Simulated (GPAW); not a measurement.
# Calculated records

```
! title: Near-edge structure at the V K edge of V2Cd2O7 (C2/m)
! method: X-ray absorption from dipole matrix elements to empty bands, plane-wave PAW LDA+U (and 1 further level or step)
! program: GPAW 26.7.0
! settings of one run: Hubbard u V: 3.3 eV, absorber element V, edge K, core hole FCH, cutoff 500 eV, 3×3×3 k-mesh, smearing width 0.02 eV, collinear spin, charge keyword 0 e, hole distance 5.007 Å, k mesh spectrum 3×3×3, empty bands 106, core width tabulated 1.01 eV, starting moments 0 0 2 -2 0 0 0 0 0 0 0 μB
! cost: 5 runs, 5 min in all on 4 MPI ranks of Intel Xeon Platinum 8488C (Sapphire Rapids), shared host (the runs of this entry)
! notes: The holes are only 5.0 Å apart, so the shape is probably not converged with cell size; no larger cell was run here. The mesh is coarse (0.43 Å⁻¹ between points), so small maxima may be mesh ripples. The structure is a computed Materials Project entry and may be a hypothetical form.
! absorber and edge: V K, atom 3 of the ground-state input (counted from 1)
! surroundings: 3 O at 1.71 Å and 1 O at 1.76 Å (tetrahedral, site symmetry m)
! highest intensity below 24 eV: 1.5 eV above the zero, height 3.02
! photon energy of the zero (spin-polarised hole, raw): 5448.2 eV (LDA puts this hole about 14 eV below PBE, itself good to a few eV)
CELL_PARAMETERS angstrom
3.53158 -4.53231 0.00000
3.53158 4.53231 0.00000
-1.13414 0.00000 4.87653
ATOMIC_POSITIONS crystal
Cd 0.69417 0.30583 0.50000
Cd 0.30583 0.69417 0.50000
V 0.77303 0.77303 0.09181
V 0.22697 0.22697 0.90819
O 0.39599 0.39599 0.21199
O 0.60401 0.60401 0.78801
O 0.00000 0.00000 0.00000
O 0.60673 0.91790 0.28003
O 0.08210 0.39327 0.71997
O 0.39327 0.08210 0.71997
O 0.91790 0.60673 0.28003
```

[Logs are printed without paths, hosts, clocks, repeated set-up lines and the standing remarks that a program may print on its own settings, such as how far it seeks lower states.]

[Hosts, paths, dates, database ids (printed as entryN), source tags and the programs' standing remarks are cut or masked in the printed files.]

[Lists of maxima count a maximum above −3 eV only where it reaches 4 % of the highest in the window and stands out from its surroundings by 2 % of it (1.5 % where it reaches 55 %); shoulders and weaker maxima are passed over, and of the rest the first, up to two pre-edge ones and the few strongest are named.]
